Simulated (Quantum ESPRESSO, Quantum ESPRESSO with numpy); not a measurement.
# Strain and the band edges of Ca2Ge, part 2 of 2

Aim: how do the band edges of Ca2Ge move and split under small strains? The cell was relaxed beforehand at this level; its volume lies 7.2 % under that of the starting entry.

Quantum ESPRESSO 7.5; DFT LDA, scalar-relativistic, plane waves, PseudoDojo norm-conserving pseudopotentials.

So far. Step 6 (Ground state of the strained cell: uniform, -1 %): The run ends at a pressure of 1.31 GPa. Step 8 (Ground state of the strained cell: along z, +1 %): The run ends at a pressure of -0.41 GPa.

### Step 10. Ground state of the strained cell: along z, -1 %

The same strain reversed: the difference of the two runs gives the linear term.

The cell differs from the one that the last finished run ended in (a 4.982 → 4.932 Å, b 4.982 → 4.932 Å, α 60.2 → 59.8°, β 60.2 → 59.8°, γ 59.7 → 60.3°).

Contents of scf.in:

```
&control
   calculation = 'scf'
   prefix = 'x'
   outdir = './tmp'
   pseudo_dir = './pseudo'
   tprnfor = .true.
   tstress = .true.
/
&system
   ibrav = 0
   nat = 3
   ntyp = 2
   ecutwfc = 78.0
   occupations = 'fixed'
   nbnd = 19
/
&electrons
   conv_thr = 1.0d-10
   mixing_beta = 0.7
   electron_maxstep = 100
/
ATOMIC_SPECIES
 Ca     40.0780  Ca.upf
 Ge     72.6300  Ge.upf
CELL_PARAMETERS angstrom
     0.000000000    3.505170264    3.470118561
     3.505170264    0.000000000    3.470118561
     3.505170264    3.505170264    0.000000000
ATOMIC_POSITIONS crystal
 Ca     0.750000000   0.750000000   0.750000000
 Ca     0.250000000   0.250000000   0.250000000
 Ge     0.000000000   0.000000000   0.000000000
K_POINTS automatic
 6 6 6 0 0 0
```

Started as:

```sh
> OMP_NUM_THREADS=1 mpirun -n 4 pw.x -nk 4 -in scf.in > scf.out
```

Output:

```text
[banner, memory and clock lines left out]
Program PWSCF v.7.5

     Message from routine setup:
     using ibrav=0 with symmetry is DISCOURAGED, use correct ibrav instead

     G-vector sticks info

     bravais-lattice index     =            0
     lattice parameter (alat)  =       9.3208  a.u.
     unit-cell volume          =     575.4256 (a.u.)^3
     number of atoms/cell      =            3
     number of atomic types    =            2
     number of electrons       =        34.00
[...]
atom    3 type  2   force =     0.00000000    0.00000000    0.00000000

     Total force =     0.000000     Total SCF correction =     0.000000

     Computing stress (Cartesian axis) and pressure

          total   stress  (Ry/bohr**3)                   (kbar)     P=        4.13
   0.00001196  -0.00000000   0.00000000            1.76       -0.00        0.00
   0.00000000   0.00001196   0.00000000            0.00        1.76        0.00
  -0.00000000   0.00000000   0.00006020           -0.00        0.00        8.86

     XML data file, charge density, pseudopotentials, collected wavefunctions
[key lines of the parts left out:]
!    total energy              =    -333.31099288 Ry
convergence has been achieved in  10 iterations
```

It took 25 s on 4 MPI ranks of Arm Neoverse V2, shared host; peak memory 0.22 GiB; 99 s of CPU time.

The run ends at a pressure of 0.41 GPa.

### Step 11. Strained cell: along z, -1 %

Contents of bands.in:

```
&control
  verbosity = 'high'
   calculation = 'bands'
   prefix = 'x'
   outdir = './tmp'
   pseudo_dir = './pseudo'
/
&system
  nbnd = 24
   ibrav = 0
   nat = 3
   ntyp = 2
   ecutwfc = 78.0
   occupations = 'fixed'
/
&electrons
  diago_full_acc = .true.
  diago_thr_init = 1.0d-9
   conv_thr = 1.0d-10
   mixing_beta = 0.7
   electron_maxstep = 100
/
ATOMIC_SPECIES
 Ca     40.0780  Ca.upf
 Ge     72.6300  Ge.upf
CELL_PARAMETERS angstrom
     0.000000000    3.505170264    3.470118561
     3.505170264    0.000000000    3.470118561
     3.505170264    3.505170264    0.000000000
ATOMIC_POSITIONS crystal
 Ca     0.750000000   0.750000000   0.750000000
 Ca     0.250000000   0.250000000   0.250000000
 Ge     0.000000000   0.000000000   0.000000000
K_POINTS crystal
 6
   0.000000000  0.500000000  0.500000000 1
   0.500000000  0.000000000  0.500000000 1
   0.500000000  0.500000000  0.000000000 1
   0.000000000  0.500000000  0.500000000 1
   0.500000000  0.000000000  0.500000000 1
   0.500000000  0.500000000  0.000000000 1
```

Started as:

```sh
> OMP_NUM_THREADS=1 mpirun -n 4 pw.x -nk 4 -in bands.in > bands.out
```

Output:

```text
[banner, memory and clock lines left out]
Program PWSCF v.7.5

     Atomic positions and unit cell read from directory:
     ./tmp/x.save/

     Message from routine setup:
     using ibrav=0 with symmetry is DISCOURAGED, use correct ibrav instead

     G-vector sticks info

     bravais-lattice index     =            0
     lattice parameter (alat)  =       9.3208  a.u.
     unit-cell volume          =     575.4256 (a.u.)^3
     number of atoms/cell      =            3
     number of atomic types    =            2
     number of electrons       =        34.00
[...]
6.6722   7.0740   8.3755   9.0944  10.5920  10.6612  10.7948  10.8429

          k = 0.0000 0.7036 0.0000 (  6710 PWs)   bands (ev):

[...]
k = 0.0000 0.0000 0.7107 (  6726 PWs)   bands (ev):

[...]
k = 0.7036 0.0000 0.0000 (  6710 PWs)   bands (ev):

[...]
[... levels at further points cut ...]
          k = 0.0000 0.0000 0.7107 (  6726 PWs)   bands (ev):

[...]
-14.8546 -14.8546 -14.6086 -14.6086 -14.5963  -0.0483   4.5568   6.6220
     6.6220   7.0991   8.3117   9.1344  10.5607  10.5607  10.8903  10.8903

     XML data file, pseudopotentials, collected wavefunctions
```

The job ended after 4.9 s (4 MPI ranks; peak memory 0.22 GiB; 19 s of CPU time).

From the highest filled level of the list; bands 1 to 17 are filled. Levels at the listed points:

| k1 | k2 | k3 | band 15 (eV) | band 16 (eV) | band 17 (eV) | band 18 (eV) | band 19 (eV) | band 20 (eV) |
| --- | --- | --- | --- | --- | --- | --- | --- | --- |
| 0 | 0.5 | 0.5 | -2.16 | -0.0153 | 0 | 0.4018 | 1.703 | 2.422 |
| 0.5 | 0 | 0.5 | -2.16 | -0.0153 | 0 | 0.4018 | 1.703 | 2.422 |
| 0.5 | 0.5 | 0 | -2.115 | -0.0502 | -0.0502 | 0.4269 | 1.639 | 2.462 |
| 0 | 0.5 | 0.5 | -2.16 | -0.0153 | 0 | 0.4018 | 1.703 | 2.422 |
| 0.5 | 0 | 0.5 | -2.16 | -0.0153 | 0 | 0.4018 | 1.703 | 2.422 |
| 0.5 | 0.5 | 0 | -2.115 | -0.0502 | -0.0502 | 0.4269 | 1.639 | 2.462 |

### Step 12. Ground state of the strained cell: shear along [111], +1 %

A shear along [111] gives the trigonal potential and C44. The ions follow it, since the sublattices can shift against each other.

The cell differs from the one that the last finished run ended in (a 4.932 → 5.007 Å, b 4.932 → 5.007 Å, c 4.957 → 5.007 Å, α 59.8 → 58.7°, β 59.8 → 58.7°, γ 60.3 → 58.7°).

Contents of relax.in:

```
&control
   calculation = 'relax'
   prefix = 'x'
   outdir = './tmp'
   pseudo_dir = './pseudo'
   tprnfor = .true.
   tstress = .true.
   forc_conv_thr = 1.5d-04
   etot_conv_thr = 1.0d-06
   nstep = 40
/
&system
   ibrav = 0
   nat = 3
   ntyp = 2
   ecutwfc = 78.0
   occupations = 'fixed'
   nbnd = 19
/
&electrons
   conv_thr = 1.0d-10
   mixing_beta = 0.7
   electron_maxstep = 100
/
&ions
/
ATOMIC_SPECIES
 Ca     40.0780  Ca.upf
 Ge     72.6300  Ge.upf
CELL_PARAMETERS angstrom
     0.070103405    3.540221967    3.540221967
     3.540221967    0.070103405    3.540221967
     3.540221967    3.540221967    0.070103405
ATOMIC_POSITIONS crystal
 Ca     0.750000000   0.750000000   0.750000000
 Ca     0.250000000   0.250000000   0.250000000
 Ge     0.000000000   0.000000000   0.000000000
K_POINTS automatic
 6 6 6 0 0 0
```

Started as:

```sh
> OMP_NUM_THREADS=1 mpirun -n 4 pw.x -nk 4 -in relax.in > relax.out
```

Output:

```text
[banner, memory and clock lines left out]
Program PWSCF v.7.5

     Message from routine setup:
     using ibrav=0 with symmetry is DISCOURAGED, use correct ibrav instead

     G-vector sticks info

     bravais-lattice index     =            0
     lattice parameter (alat)  =       9.4621  a.u.
     unit-cell volume          =     581.0647 (a.u.)^3
     number of atoms/cell      =            3
     number of atomic types    =            2
     number of electrons       =        34.00
[...]
bfgs converged in   7 scf cycles and   6 bfgs steps
     (criteria: energy <  1.0E-06 Ry, force <  1.5E-04 Ry/Bohr)

     End of BFGS Geometry Optimization

     Final energy             =    -333.3106684064 Ry

     File ./tmp/x.bfgs deleted, as requested
Begin final coordinates

ATOMIC_POSITIONS (crystal)
[...]
Ca               0.2491500695        0.2491500695        0.2491500695
Ge               0.0000000000       -0.0000000000       -0.0000000000
End final coordinates

     XML data file, charge density, pseudopotentials, collected wavefunctions
[key lines of the parts left out:]
!    total energy              =    -333.31066841 Ry
convergence has been achieved in   2 iterations
```

It took 1.7 min on 4 MPI ranks; peak memory 0.22 GiB; 6.9 min of CPU time.

The relaxation ends 0.2 meV an atom lower, with a largest force of 7.5e-5 eV/Å.

### Step 13. Strained cell: shear along [111], +1 %

bands.in, as its differences from that of step 11:

```diff
@@ -26,8 +26,8 @@
 CELL_PARAMETERS angstrom
-     0.000000000    3.505170264    3.470118561
-     3.505170264    0.000000000    3.470118561
-     3.505170264    3.505170264    0.000000000
+     0.070103405    3.540221967    3.540221967
+     3.540221967    0.070103405    3.540221967
+     3.540221967    3.540221967    0.070103405
 ATOMIC_POSITIONS crystal
- Ca     0.750000000   0.750000000   0.750000000
- Ca     0.250000000   0.250000000   0.250000000
+ Ca     0.750849930   0.750849930   0.750849930
+ Ca     0.249150070   0.249150070   0.249150070
  Ge     0.000000000   0.000000000   0.000000000
```

Started as:

```sh
> OMP_NUM_THREADS=1 mpirun -n 4 pw.x -nk 4 -in bands.in > bands.out
```

Output:

```text
[banner, memory and clock lines left out]
Program PWSCF v.7.5

     Atomic positions and unit cell read from directory:
     ./tmp/x.save/

     Message from routine setup:
     using ibrav=0 with symmetry is DISCOURAGED, use correct ibrav instead

     G-vector sticks info

     bravais-lattice index     =            0
     lattice parameter (alat)  =       9.4621  a.u.
     unit-cell volume          =     581.0647 (a.u.)^3
     number of atoms/cell      =            3
     number of atomic types    =            2
     number of electrons       =        34.00
[...]
6.6077   6.9995   8.2502   9.0134  10.4975  10.4980  10.7154  10.7444

          k =-0.0071 0.7144-0.0071 (  6758 PWs)   bands (ev):

[...]
k =-0.0071-0.0071 0.7144 (  6758 PWs)   bands (ev):

[...]
k = 0.7144-0.0071-0.0071 (  6758 PWs)   bands (ev):

[...]
[... levels at further points cut ...]
          k =-0.0071-0.0071 0.7144 (  6758 PWs)   bands (ev):

[...]
-14.9750 -14.9665 -14.7292 -14.7285 -14.7163  -0.1355   4.4481   6.5001
     6.6077   6.9995   8.2502   9.0134  10.4975  10.4980  10.7154  10.7444

     XML data file, pseudopotentials, collected wavefunctions
```

Run time: 5 s. Hardware: 4 MPI ranks; peak memory 0.22 GiB; 20 s of CPU time.

From the highest filled level of the list; bands 1 to 17 are filled. Levels at the listed points:

| k1 | k2 | k3 | band 15 (eV) | band 16 (eV) | band 17 (eV) | band 18 (eV) | band 19 (eV) | band 20 (eV) |
| --- | --- | --- | --- | --- | --- | --- | --- | --- |
| 0 | 0.5 | 0.5 | -2.16 | -0.1076 | 0 | 0.3919 | 1.643 | 2.406 |
| 0.5 | 0 | 0.5 | -2.16 | -0.1076 | 0 | 0.3919 | 1.643 | 2.406 |
| 0.5 | 0.5 | 0 | -2.16 | -0.1076 | 0 | 0.3919 | 1.643 | 2.406 |
| 0 | 0.5 | 0.5 | -2.16 | -0.1076 | 0 | 0.3919 | 1.643 | 2.406 |
| 0.5 | 0 | 0.5 | -2.16 | -0.1076 | 0 | 0.3919 | 1.643 | 2.406 |
| 0.5 | 0.5 | 0 | -2.16 | -0.1076 | 0 | 0.3919 | 1.643 | 2.406 |

### Step 14. Ground state of the strained cell: shear along [111], -1 %

The opposite sign, so that central differences cancel the even orders.

The cell differs from the one that the last finished run ended in (a 5.007 → 4.908 Å, b 5.007 → 4.908 Å, c 5.007 → 4.908 Å, α 58.7 → 61.3°, β 58.7 → 61.3°, γ 58.7 → 61.3°).

relax.in, as its differences from that of step 12:

```diff
@@ -30,5 +30,5 @@
 CELL_PARAMETERS angstrom
-     0.070103405    3.540221967    3.540221967
-     3.540221967    0.070103405    3.540221967
-     3.540221967    3.540221967    0.070103405
+    -0.070103405    3.470118561    3.470118561
+     3.470118561   -0.070103405    3.470118561
+     3.470118561    3.470118561   -0.070103405
 ATOMIC_POSITIONS crystal
```

Started as:

```sh
> OMP_NUM_THREADS=1 mpirun -n 4 pw.x -nk 4 -in relax.in > relax.out
```

Output:

```text
[banner, memory and clock lines left out]
Program PWSCF v.7.5

     Message from routine setup:
     using ibrav=0 with symmetry is DISCOURAGED, use correct ibrav instead

     G-vector sticks info

     bravais-lattice index     =            0
     lattice parameter (alat)  =       9.2748  a.u.
     unit-cell volume          =     581.0624 (a.u.)^3
     number of atoms/cell      =            3
     number of atomic types    =            2
     number of electrons       =        34.00
[...]
bfgs converged in   7 scf cycles and   6 bfgs steps
     (criteria: energy <  1.0E-06 Ry, force <  1.5E-04 Ry/Bohr)

     End of BFGS Geometry Optimization

     Final energy             =    -333.3106506186 Ry

     File ./tmp/x.bfgs deleted, as requested
Begin final coordinates

ATOMIC_POSITIONS (crystal)
[...]
Ca               0.2512487341        0.2512487341        0.2512487341
Ge               0.0000000000       -0.0000000000        0.0000000000
End final coordinates

     XML data file, charge density, pseudopotentials, collected wavefunctions
[key lines of the parts left out:]
!    total energy              =    -333.31065062 Ry
convergence has been achieved in   2 iterations
```

The job ended after 1.8 min (4 MPI ranks; peak memory 0.22 GiB; 7 min of CPU time).

The relaxation ends 0.4 meV an atom lower, with a largest force of 2.1e-4 eV/Å.

### Step 15. Strained cell: shear along [111], -1 %

bands.in, as its differences from that of step 13:

```diff
@@ -26,8 +26,8 @@
 CELL_PARAMETERS angstrom
-     0.070103405    3.540221967    3.540221967
-     3.540221967    0.070103405    3.540221967
-     3.540221967    3.540221967    0.070103405
+    -0.070103405    3.470118561    3.470118561
+     3.470118561   -0.070103405    3.470118561
+     3.470118561    3.470118561   -0.070103405
 ATOMIC_POSITIONS crystal
- Ca     0.750849930   0.750849930   0.750849930
- Ca     0.249150070   0.249150070   0.249150070
+ Ca     0.748751266   0.748751266   0.748751266
+ Ca     0.251248734   0.251248734   0.251248734
  Ge     0.000000000   0.000000000   0.000000000
```

Started as:

```sh
> OMP_NUM_THREADS=1 mpirun -n 4 pw.x -nk 4 -in bands.in > bands.out
```

Output:

```text
[banner, memory and clock lines left out]
Program PWSCF v.7.5

     Atomic positions and unit cell read from directory:
     ./tmp/x.save/

     Message from routine setup:
     using ibrav=0 with symmetry is DISCOURAGED, use correct ibrav instead

     G-vector sticks info

     bravais-lattice index     =            0
     lattice parameter (alat)  =       9.2748  a.u.
     unit-cell volume          =     581.0624 (a.u.)^3
     number of atoms/cell      =            3
     number of atomic types    =            2
     number of electrons       =        34.00
[...]
6.6113   6.9995   8.2506   9.0127  10.4964  10.4997  10.7176  10.7410

          k = 0.0071 0.7002 0.0071 (  6766 PWs)   bands (ev):

[...]
k = 0.0071 0.0071 0.7002 (  6766 PWs)   bands (ev):

[...]
k = 0.7002 0.0071 0.0071 (  6766 PWs)   bands (ev):

[...]
[... levels at further points cut ...]
          k = 0.0071 0.0071 0.7002 (  6766 PWs)   bands (ev):

[...]
-14.9754 -14.9668 -14.7292 -14.7291 -14.7166  -0.1353   4.4483   6.4966
     6.6113   6.9995   8.2506   9.0127  10.4964  10.4997  10.7176  10.7410

     XML data file, pseudopotentials, collected wavefunctions
```

Run time: 4.9 s. Hardware: 4 MPI ranks; peak memory 0.22 GiB; 19 s of CPU time.

From the highest filled level of the list; bands 1 to 17 are filled. Levels at the listed points:

| k1 | k2 | k3 | band 15 (eV) | band 16 (eV) | band 17 (eV) | band 18 (eV) | band 19 (eV) | band 20 (eV) |
| --- | --- | --- | --- | --- | --- | --- | --- | --- |
| 0 | 0.5 | 0.5 | -2.163 | -0.1147 | 0 | 0.3882 | 1.639 | 2.401 |
| 0.5 | 0 | 0.5 | -2.163 | -0.1147 | 0 | 0.3882 | 1.639 | 2.401 |
| 0.5 | 0.5 | 0 | -2.163 | -0.1147 | 0 | 0.3882 | 1.639 | 2.401 |
| 0 | 0.5 | 0.5 | -2.163 | -0.1147 | 0 | 0.3882 | 1.639 | 2.401 |
| 0.5 | 0 | 0.5 | -2.163 | -0.1147 | 0 | 0.3882 | 1.639 | 2.401 |
| 0.5 | 0.5 | 0 | -2.163 | -0.1147 | 0 | 0.3882 | 1.639 | 2.401 |

### Step 16. Deformation potentials

Levels of different cells share no zero. Differences between bands need none; single edges are taken against the potential at the nuclei and a deep semicore band.

This step: DFT LDA, scalar-relativistic, plane waves, PseudoDojo norm-conserving pseudopotentials (Quantum ESPRESSO with numpy post-processing).

This step gave:

| Item | Value |
| --- | --- |
| bulk modulus | 41.1 GPa |
| conduction volume potential | 3.731 eV, from the deepest semicore band |
| valence volume potential | 2.255 eV, from the deepest semicore band |
| C11 | 88 GPa |
| C12 | 17.4 GPa |
| C44 | 21.4 GPa |
| Ξu of the X valleys | -2.444 eV, Herring-Vogt Xi_u of that conduction valley |
| effective acoustic potentials | 4.09 eV, electrons, as the scattering model takes them: the volume part, with a shear part where a uniaxial potential or b and d were obtained; below cubic symmetry the r.m.s. over the strain directions that were run, each counted once |
| volume deformation potential of the gap | 1.476 eV, dE_gap/dlnV |
| pressure coefficient of the gap | -35.9 meV/GPa |

Central differences at +-0.01; hydro per unit volume strain; trig: xy = yz = xz; mean over a degenerate set; potential at the nuclei: smooth potential under a Gaussian of 0.2 Å, mean over atoms; neither reference gives absolute potentials. Deformation, by row:

| strain | band | point | kx (Å⁻¹) | ky (Å⁻¹) | kz (Å⁻¹) | dE/d(strain), from the electrostatic potential at the nuclei (eV) | the same from the deepest semicore band (eV) | lowest branch less the mean (eV) | highest branch less the mean (eV) |
| --- | --- | --- | --- | --- | --- | --- | --- | --- | --- |
| hydro | conduction | X | -0.896 | 0 | 0 | 3.479 | 3.731 | - | - |
| hydro | valence | X | -0.896 | 0 | 0 | 2.003 | 2.255 | 0 | 0 |
| zz | conduction | X | -0.896 | 0 | 0 | 4.294 | 4.544 | - | - |
| zz | conduction | X | 0 | 0 | -0.896 | 1.85 | 2.1 | - | - |
| zz | valence | X | -0.896 | 0 | 0 | 0.598 | 0.847 | -0.773 | 0.773 |
| zz | valence | X | 0 | 0 | -0.896 | 4.82 | 5.07 | 0 | 0 |
| trig | conduction | X | -0.896 | 0 | 0 | -0.012 | -0.015 | - | - |
| trig | valence | X | -0.896 | 0 | 0 | -0.019 | -0.022 | -5.559 | 5.559 |

One per cent more volume, by uniform scaling, moves the gap of 0.45 eV by +15 meV.

### Step 17. Summary of results

```
bulk modulus                            : 41.1 GPa
conduction volume potential             : 3.731 eV, from the deepest semicore band
valence volume potential                : 2.255 eV, from the deepest semicore band
C11                                     : 88 GPa
C12                                     : 17.4 GPa
C44                                     : 21.4 GPa
Ξu of the X valleys                     : -2.444 eV, Herring-Vogt Xi_u of that conduction valley
effective acoustic potentials           : 4.09 eV, electrons, as the scattering model takes them: the volume part, with a shear part where a uniaxial potential or b and d were obtained; below cubic symmetry the r.m.s. over the strain directions that were run, each counted once
volume deformation potential of the gap : 1.476 eV, dE_gap/dlnV
pressure coefficient of the gap         : -35.9 meV/GPa
```

In words: The gap changes by 1.48 eV per unit of uniform volume strain, and by -36 meV per GPa of hydrostatic pressure. Uniform shrinking of the cell narrows the gap. A stretch along a cube axis splits the equivalent conduction valleys, which repopulates them and changes the conductivity mass. Differences between bands need no reference. Shifts of a single edge depend on the reference, and neither one used here is absolute. Spin–orbit coupling is left out, which can shift and split bands of the heavier elements.

[Launcher and loader lines and one remark on files are left out of these logs.]

[Logs are printed without paths, hosts, clocks, repeated set-up lines and the standing remarks that a program may print on its own settings, such as how far it seeks lower states.]

[Hosts, paths, dates, database ids (printed as entryN), source tags and the programs' standing remarks are cut or masked in the printed files.]
